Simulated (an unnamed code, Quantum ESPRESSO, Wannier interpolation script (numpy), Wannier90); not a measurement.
# HfOs: intrinsic spin Hall effect

Wanted: a Wannier model of HfOs with spin–orbit coupling and its spin Hall conductivity.

Main program and level: unnamed code; PBE, plane waves, spinors with spin–orbit coupling; Wannier interpolation.

Report form: the programs' logs are mostly left out.

### 1. Starting point

It takes space group Pm-3m (No. 221, cubic). Conventional cell: a = 3.239 Å, b = 3.239 Å, c = 3.239 Å, α = 90.00°, β = 90.00°, γ = 90.00°. Hf has 8 Os at 2.81 Å nearest. Os has 8 Hf at 2.81 Å nearest. Farther neighbours are not listed.

The cell is taken from the Crystallography Open Database. 

### 2. The state with spin–orbit coupling

Without spin–orbit coupling the spin Hall conductivity of a non-magnetic crystal vanishes, so the run uses two-component states. It also sets the energy scale for the windows of the Wannier step. A path through the zone is solved too, as a test for the model.

File input.yaml:

```yaml
crystal:
  lattice:
    - [3.239, 0.0, 0.0]
    - [0.0, 3.239, 0.0]
    - [0.0, 0.0, 3.239]
  atoms:
    - { symbol: Hf, position: [0.0, 0.0, 0.0] }
    - { symbol: Os, position: [0.5, 0.5, 0.5] }
kpoints:
  mp_grid: { grid: [7, 7, 7] }
  band_path:
    path:
      - [0.0, 0.0, 0.0]
      - [0.0, 0.5, 0.0]
      - [0.5, 0.5, 0.0]
      - [0.0, 0.0, 0.0]
      - [0.5, 0.5, 0.5]
      - [0.0, 0.5, 0.0]
    npoints: 15
scf:
  occupations: { method: fermi_dirac, width: 0.05 }
  n_extra_bands: 26
  max_iter: 120
hamiltonian:
  xc: pbe
magnetization:
  noncollinear: true
  spin_orbit: true
output:
  write_bands: true
  eigenvalues: true
checkpoint:
  write: ck
```

Launch:

```bash
$ dft run input.yaml --threads 2 --pin off --max-ram 6144MiB --backend cpu --events-out ev --progress --plain --runs-dir out
```

It took 16 s on 2 threads of Arm Neoverse V2, shared host; peak memory 0.51 GiB.

This step gave:

```yaml
fermi_energy: 23.52 eV
```

The run, held to time reversal, converged; its Fermi energy lies at 23.52 eV on this program's zero.

### 3. The Wannier set

Hall sums need up to millions of k-points, far too many to solve directly. Wannier functions carry the Hamiltonian from a coarse mesh to any point. States in the frozen window are kept exactly on the mesh, and the wide outer window gives the s and p orbitals states to project on.

Trial orbitals: Hf 6s, Hf 6p, Hf 5d, Os 6s, Os 6p and Os 5d (36 spinor functions). The windows are counted from the Fermi energy of the run before: outer to 37.6 eV above it, frozen to 3.0 eV.

input.yaml, the sections that differ from step 2:

```yaml
kpoints:
  mp_grid: { grid: [7, 7, 7] }
checkpoint:
  read: ck
output:
  wannier:
    kmesh: [4, 4, 4]
    projections:
      - { species: Hf, l: s, shell: 6 }
      - { species: Hf, l: p, shell: 6 }
      - { species: Hf, l: d, shell: 5 }
      - { species: Os, l: s, shell: 6 }
      - { species: Os, l: p, shell: 6 }
      - { species: Os, l: d, shell: 5 }
    seedname: w
    disentanglement: { window: [14.67, 61.16], frozen_window: [14.67, 26.52] }
# crystal, scf, hamiltonian, magnetization: as in step 2
```

The job ended after 29 s (2 threads; peak memory 0.76 GiB).

The run warns that some states missed the solver's threshold; the test on the path below shows whether that reached the model.

The run wrote the overlaps, projections and energies for the next step.

### 4. Sums over the zone

Now the model is summed over the zone. Several meshes show the convergence; the finer ones use the symmetry of the state to skip equivalent points.

A script picks the subspace from the projections, lowers the spread by a short descent, and takes spin and orbital operators from the orthonormalised projections. Pairs of states closer than 0.02 eV are damped in the spin and orbital sums (the key broadening serves the optics alone). Meshes are rounded to multiples of the Wannier mesh, and the results are averaged over the point group, which imposes its zeros and equalities. The tops of the windows are set anew from the energies on the Wannier mesh. The key l_leaves_out drops the listed p shells from the orbital operator. 

File berry.in:

```
seed = w
model = projections
fermi_energy = 23.51544
temperature = 300
threads = 2
electrons = 12
meshes = 24 24 24  52 52 52  76 76 76
reduce_mesh = true
outer_window = 14.67 60.25
frozen_window = 14.67 26.52
subspace_iterations = 15
spread_steps = 150
start = atomic
l_leaves_out = 2 5  # p shells of the metals
broadening = 0.05
bands_file = bands.tsv
path = 0 0 0  0 0.5 0  0.5 0.5 0  0 0 0  0.5 0.5 0.5  0 0.5 0
check_window = 1.5
```

Launch:

```bash
$ python berry.py berry.in
```

The job ended after 49 s (2 threads; peak memory 0.36 GiB).

The model's Fermi energy had to move by over 0.25 eV to hold the electrons, so its sums are not taken as properties.

This step gave:

* least singular value of the projections: 0.04426
* miss along the path near the Fermi energy, r.m.s.: 0.03212 eV
* miss along the path near the Fermi energy, largest: 0.1415 eV

### 5. Summary of results

| Quantity | Value |
| --- | --- |
| Hall conductivities | none obtained |

What this shows: No Hall value is taken from this chain: the model's Fermi energy moved too far, as told above.

[Logs and program files are shortened in this print: banners, set-up blocks, solver, clock and traceback lines can be left out without a mark of their own.]

[Logs are printed without paths, hosts, clocks, repeated set-up lines and the standing remarks that a program may print on its own settings, such as how far it seeks lower states.]

[Hosts, paths, dates, database ids (printed as entryN), source tags and the programs' standing remarks are cut or masked in the printed files.]

[Where a cell is said to come from a database of computed structures, the database is the Materials Project.]

[Lattice constants of own cells that a recipe calls measured were typed without a cited source.]

[This study's Quantum ESPRESSO runs used version 7.5.]
